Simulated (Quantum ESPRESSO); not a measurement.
# Magnetic state of KCeS2 from several starts, part 2 of 2

Wanted: the moments of KCeS2 and the energy of each order that was tried.

Quantum ESPRESSO 7.5; PBE with U = 6 eV on Ce f (atomic projectors); plane waves with SSSP 1.3 efficiency PBE potentials, no spin-orbit coupling.

So far, absolute magnetization (μB): step 2 (start 1: ferro +) 1.08.

### 4. The lowest state again, with its states saved

Input file pw.in:

```
&CONTROL
  calculation = 'scf'
  prefix = 'pwscf'
  outdir = './tmp'
  pseudo_dir = './pseudo'
  disk_io = 'low'
/
&SYSTEM
  ibrav = 0
  celldm(1) = 8
  nat = 4
  ntyp = 3
  ecutwfc = 60
  ecutrho = 480
  nbnd = 29
  occupations = 'smearing'
  smearing = 'fd'
  degauss = 0.00146997
  nspin = 2
  starting_magnetization(1) = 0
  starting_magnetization(2) = 0.0833
  starting_magnetization(3) = 0
/
&ELECTRONS
  conv_thr = 8d-09
  electron_maxstep = 150
  mixing_beta = 0.3
/
ATOMIC_SPECIES
K      39.0983 K.pbe-spn-kjpaw_psl.1.0.0.UPF
Ce    140.1160 Ce.paw.z_12.atompaw.wentzcovitch.v1.2.upf
S      32.0600 s_pbe_v1.4.uspp.F.UPF
CELL_PARAMETERS alat
   0.5002857833971    0.2888401317192    1.7302985701851
  -0.5002857833971    0.2888401317192    1.7302985701851
   0.0000000000000   -0.5776802634383    1.7302985701851
ATOMIC_POSITIONS crystal
K       0.5000000000    0.5000000000    0.5000000000
Ce      0.0000000000    0.0000000000    0.0000000000
S       0.2638819200    0.2638819200    0.2638819200
S       0.7361180800    0.7361180800    0.7361180800
K_POINTS automatic
6 6 6 0 0 0
HUBBARD {atomic}
U Ce-4f 6.0000
```

Started as:

```bash
$ OMP_NUM_THREADS=1 mpirun -n 4 pw.x -nk 4 -in pw.in > pw.out
```

What it wrote:

```text
     [... lines left out ...]
Program PWSCF v.7.5 starts
     [... lines left out ...]
     number of atoms/cell      =            4
     [... lines left out ...]
     number of electrons       =        33.00
     number of Kohn-Sham states=           29
     kinetic-energy cutoff     =      60.0000  Ry
     charge density cutoff     =     480.0000  Ry
     scf convergence threshold =      8.0E-09
     [... lines left out ...]
     12 Sym. Ops., with inversion, found
     [... lines left out ...]
     number of k points=    32  Fermi-Dirac smearing, width (Ry)=  0.0015
     [... lines left out ...]
     iteration # 19     ecut=    60.00 Ry     beta= 0.30
     [... lines left out ...]
     Magnetic moment per site  (integrated on atomic sphere of radius R)
     atom   1 (R=0.316)  charge=  7.9463  magn=  0.0007
     atom   2 (R=0.281)  charge=  8.7886  magn=  0.9739
     atom   3 (R=0.281)  charge=  5.3101  magn= -0.0084
     atom   4 (R=0.281)  charge=  5.3101  magn= -0.0084
     [... lines left out ...]
     Tr[ns(  2)] (up, down, total) =   1.05324  0.07443  1.12767
     [... lines left out ...]
     the Fermi energy is     6.5722 ev
!    total energy              =    -643.71932940 Ry
     estimated scf accuracy    <          7.0E-09 Ry
     smearing contrib. (-TS)   =      -0.00000000 Ry
     [... lines left out ...]
     total magnetization       =     1.00 Bohr mag/cell
     absolute magnetization    =     1.08 Bohr mag/cell
     convergence has been achieved in  19 iterations
```

Elapsed: 6.6 min, on 4 MPI ranks of Intel Xeon at 2.70GHz, shared host; peak memory 2.4 GiB.

This step gave:

```
smearing term TS       : 5.84e-14 eV
magnetization          : 1 μB
absolute magnetization : 1.076 μB
final state            : ferromagnetic
largest moment         : 0.9739 μB
```

### 5. Another way to count moments

projwfc.x projects the saved states on orthogonalised atomic orbitals of the pseudopotential files.

What it wrote:

```text
[banner, memory and clock lines left out]
Program PROJWFC v.7.5 starts

     [... lines left out ...]
     file K.pbe-spn-kjpaw_psl.1.0.0.UPF: wavefunction(s)  3S renormalized
     file Ce.paw.z_12.atompaw.wentzcovitch.v1.2.upf: wavefunction(s)  6S 0P 5D 0D 4F 0F renormalized

     IMPORTANT: XC functional enforced from input :
     Exchange-correlation= PBE
                           (   1   4   3   4   0   0   0)
     Any further DFT definition will be discarded
     Please, verify this is what you really want

     G-vector sticks info

     negative rho (up, down):  0.000E+00 4.495E-03

     Gaussian broadening (read from input): ngauss,degauss=   0    0.010000

     Calling projwave ....

  Problem Sizes
  natomwfc =           48
  nbnd     =           29
  nkstot   =           64
  npwx     =         6062
  nkb      =           86

     Atomic states used for projection
     (read from pseudopotential files):

     state #   1: atom   1 (K  ), wfc  1 (l=0 m= 1)
     state #   2: atom   1 (K  ), wfc  2 (l=0 m= 1)
     state #   3: atom   1 (K  ), wfc  3 (l=1 m= 1)
     state #   4: atom   1 (K  ), wfc  3 (l=1 m= 2)
     state #   5: atom   1 (K  ), wfc  3 (l=1 m= 3)
     state #   6: atom   1 (K  ), wfc  4 (l=1 m= 1)
     state #   7: atom   1 (K  ), wfc  4 (l=1 m= 2)
     state #   8: atom   1 (K  ), wfc  4 (l=1 m= 3)
     state #   9: atom   2 (Ce ), wfc  1 (l=0 m= 1)
     state #  10: atom   2 (Ce ), wfc  2 (l=0 m= 1)
     state #  11: atom   2 (Ce ), wfc  3 (l=1 m= 1)
     state #  12: atom   2 (Ce ), wfc  3 (l=1 m= 2)
     state #  13: atom   2 (Ce ), wfc  3 (l=1 m= 3)
     state #  14: atom   2 (Ce ), wfc  4 (l=1 m= 1)
     state #  15: atom   2 (Ce ), wfc  4 (l=1 m= 2)
     state #  16: atom   2 (Ce ), wfc  4 (l=1 m= 3)
     state #  17: atom   2 (Ce ), wfc  5 (l=2 m= 1)
     state #  18: atom   2 (Ce ), wfc  5 (l=2 m= 2)
     state #  19: atom   2 (Ce ), wfc  5 (l=2 m= 3)
     state #  20: atom   2 (Ce ), wfc  5 (l=2 m= 4)
     state #  21: atom   2 (Ce ), wfc  5 (l=2 m= 5)
     state #  22: atom   2 (Ce ), wfc  6 (l=2 m= 1)
[...]
state #  29: atom   2 (Ce ), wfc  7 (l=3 m= 3)
     state #  30: atom   2 (Ce ), wfc  7 (l=3 m= 4)
     state #  31: atom   2 (Ce ), wfc  7 (l=3 m= 5)
     state #  32: atom   2 (Ce ), wfc  7 (l=3 m= 6)
     state #  33: atom   2 (Ce ), wfc  7 (l=3 m= 7)
     state #  34: atom   2 (Ce ), wfc  8 (l=3 m= 1)
     state #  35: atom   2 (Ce ), wfc  8 (l=3 m= 2)
     state #  36: atom   2 (Ce ), wfc  8 (l=3 m= 3)
     state #  37: atom   2 (Ce ), wfc  8 (l=3 m= 4)
     state #  38: atom   2 (Ce ), wfc  8 (l=3 m= 5)
     state #  39: atom   2 (Ce ), wfc  8 (l=3 m= 6)
     state #  40: atom   2 (Ce ), wfc  8 (l=3 m= 7)
     state #  41: atom   3 (S  ), wfc  1 (l=0 m= 1)
     state #  42: atom   3 (S  ), wfc  2 (l=1 m= 1)
     state #  43: atom   3 (S  ), wfc  2 (l=1 m= 2)
     state #  44: atom   3 (S  ), wfc  2 (l=1 m= 3)
     state #  45: atom   4 (S  ), wfc  1 (l=0 m= 1)
     state #  46: atom   4 (S  ), wfc  2 (l=1 m= 1)
     state #  47: atom   4 (S  ), wfc  2 (l=1 m= 2)
     state #  48: atom   4 (S  ), wfc  2 (l=1 m= 3)

 [... projections of the bands left out ...]

Lowdin Charges:

     Atom #   1: total charge =   8.7007, s =  2.1325, p =  6.5682, d =  0.0000, f =  0.0000
                 spin up      =   4.3515, s =  1.0665,
                 spin up      =   4.3515, p =  3.2850, pz=  1.1029, px=  1.0910, py=  1.0910,
                 spin up      =   4.3515, d =  0.0000, dz2=  0.0000, dxz=  0.0000, dyz=  0.0000, dx2-y2=  0.0000, dxy=  0.0000,
                 spin up      =   4.3515, f =  0.0000, fz3=  0.0000, fxz2=  0.0000, fyz2=  0.0000, fzx2-zy2=  0.0000, fxyz=  0.0000, fx3-3xy2=  0.0000, f3yx2-y3=  0.0000,
                 spin down    =   4.3492, s =  1.0659,
                 spin down    =   4.3492, p =  3.2832, pz=  1.1020, px=  1.0906, py=  1.0906,
                 spin down    =   4.3492, d =  0.0000, dz2=  0.0000, dxz=  0.0000, dyz=  0.0000, dx2-y2=  0.0000, dxy=  0.0000,
                 spin down    =   4.3492, f =  0.0000, fz3=  0.0000, fxz2=  0.0000, fyz2=  0.0000, fzx2-zy2=  0.0000, fxyz=  0.0000, fx3-3xy2=  0.0000, f3yx2-y3=  0.0000,
                 polarization =   0.0023, s =  0.0006, p =  0.0017, d =  0.0000, f =  0.0000
     Atom #   2: total charge =  11.4986, s =  2.2642, p =  5.9560, d =  1.9648, f =  1.3137
                 spin up      =   6.2570, s =  1.1332,
                 spin up      =   6.2570, p =  2.9785, pz=  1.0087, px=  0.9849, py=  0.9849,
                 spin up      =   6.2570, d =  0.9960, dz2=  0.1416, dxz=  0.2256, dyz=  0.2256, dx2-y2=  0.2016, dxy=  0.2016,
                 spin up      =   6.2570, f =  1.1493, fz3=  0.5903, fxz2=  0.0270, fyz2=  0.0270, fzx2-zy2=  0.0223, fxyz=  0.0223, fx3-3xy2=  0.0336, f3yx2-y3=  0.4268,
                 spin down    =   5.2416, s =  1.1310,
                 spin down    =   5.2416, p =  2.9775, pz=  1.0082, px=  0.9846, py=  0.9846,
                 spin down    =   5.2416, d =  0.9687, dz2=  0.1343, dxz=  0.2222, dyz=  0.2222, dx2-y2=  0.1951, dxy=  0.1951,
                 spin down    =   5.2416, f =  0.1644, fz3=  0.0145, fxz2=  0.0267, fyz2=  0.0267, fzx2-zy2=  0.0221, fxyz=  0.0221, fx3-3xy2=  0.0334, f3yx2-y3=  0.0189,
                 polarization =   1.0154, s =  0.0022, p =  0.0011, d =  0.0273, f =  0.9849
     Atom #   3: total charge =   6.3659, s =  1.6082, p =  4.7577, d =  0.0000, f =  0.0000
                 spin up      =   3.1778, s =  0.8039,
                 spin up      =   3.1778, p =  2.3739, pz=  0.7947, px=  0.7896, py=  0.7896,
                 spin up      =   3.1778, d =  0.0000, dz2=  0.0000, dxz=  0.0000, dyz=  0.0000, dx2-y2=  0.0000, dxy=  0.0000,
                 spin up      =   3.1778, f =  0.0000, fz3=  0.0000, fxz2=  0.0000, fyz2=  0.0000, fzx2-zy2=  0.0000, fxyz=  0.0000, fx3-3xy2=  0.0000, f3yx2-y3=  0.0000,
                 spin down    =   3.1881, s =  0.8043,
                 spin down    =   3.1881, p =  2.3838, pz=  0.7979, px=  0.7930, py=  0.7930,
                 spin down    =   3.1881, d =  0.0000, dz2=  0.0000, dxz=  0.0000, dyz=  0.0000, dx2-y2=  0.0000, dxy=  0.0000,
                 spin down    =   3.1881, f =  0.0000, fz3=  0.0000, fxz2=  0.0000, fyz2=  0.0000, fzx2-zy2=  0.0000, fxyz=  0.0000, fx3-3xy2=  0.0000, f3yx2-y3=  0.0000,
                 polarization =  -0.0103, s = -0.0004, p = -0.0099, d =  0.0000, f =  0.0000
     Atom #   4: total charge =   6.3659, s =  1.6082, p =  4.7577, d =  0.0000, f =  0.0000
                 spin up      =   3.1778, s =  0.8039,
                 spin up      =   3.1778, p =  2.3739, pz=  0.7947, px=  0.7896, py=  0.7896,
                 spin up      =   3.1778, d =  0.0000, dz2=  0.0000, dxz=  0.0000, dyz=  0.0000, dx2-y2=  0.0000, dxy=  0.0000,
                 spin up      =   3.1778, f =  0.0000, fz3=  0.0000, fxz2=  0.0000, fyz2=  0.0000, fzx2-zy2=  0.0000, fxyz=  0.0000, fx3-3xy2=  0.0000, f3yx2-y3=  0.0000,
                 spin down    =   3.1881, s =  0.8043,
                 spin down    =   3.1881, p =  2.3838, pz=  0.7979, px=  0.7930, py=  0.7930,
                 spin down    =   3.1881, d =  0.0000, dz2=  0.0000, dxz=  0.0000, dyz=  0.0000, dx2-y2=  0.0000, dxy=  0.0000,
                 spin down    =   3.1881, f =  0.0000, fz3=  0.0000, fxz2=  0.0000, fyz2=  0.0000, fzx2-zy2=  0.0000, fxyz=  0.0000, fx3-3xy2=  0.0000, f3yx2-y3=  0.0000,
                 polarization =  -0.0103, s = -0.0004, p = -0.0099, d =  0.0000, f =  0.0000
     Spilling Parameter:   0.0021
```

Wall time 8.9 s (4 MPI ranks); peak memory 1.4 GiB.

```
atom  moment in the sphere (μB)  Löwdin moment (μB)  Löwdin charge (e)
  K1                      0.001               0.002              8.701
 Ce2                      0.974               1.015             11.499
  S3                     -0.008              -0.010              6.366
  S4                     -0.008              -0.010              6.366
```

### 6. Occupations of the corrected shells in the lowest state

Occupations of the Hubbard shells:

```
block  type  shell  spin  electrons                         occupation numbers
    2    Ce     4f    up      1.053  0.001 0.006 0.006 0.008 0.017 0.017 0.997
    2    Ce     4f  down     0.0744  0.000 0.006 0.006 0.008 0.017 0.017 0.021
```

### 7. Results

```
state of the parallel start : ferromagnetic (from ferro +)
largest site moment         : 0.974 μB
```

**Reading.** The largest moment reads 0.97 μB in the sphere and 1.02 μB by Löwdin projection; a site moment hangs on how space is shared out. No opposed start converged, so the orders are not ranked. Open 4f shells have many stationary orbital fillings, so the state need not be the lowest, and spin-only moments miss the orbital part.

[Logs and program files are shortened in this print: banners, set-up blocks, solver, clock and traceback lines can be left out without a mark of their own.]

[Logs are printed without paths, hosts, clocks, repeated set-up lines and the standing remarks that a program may print on its own settings, such as how far it seeks lower states.]

[Hosts, paths, dates, database ids (printed as entryN), source tags and the programs' standing remarks are cut or masked in the printed files.]

[Where a cell is said to come from a database of computed structures, the database is the Materials Project.]
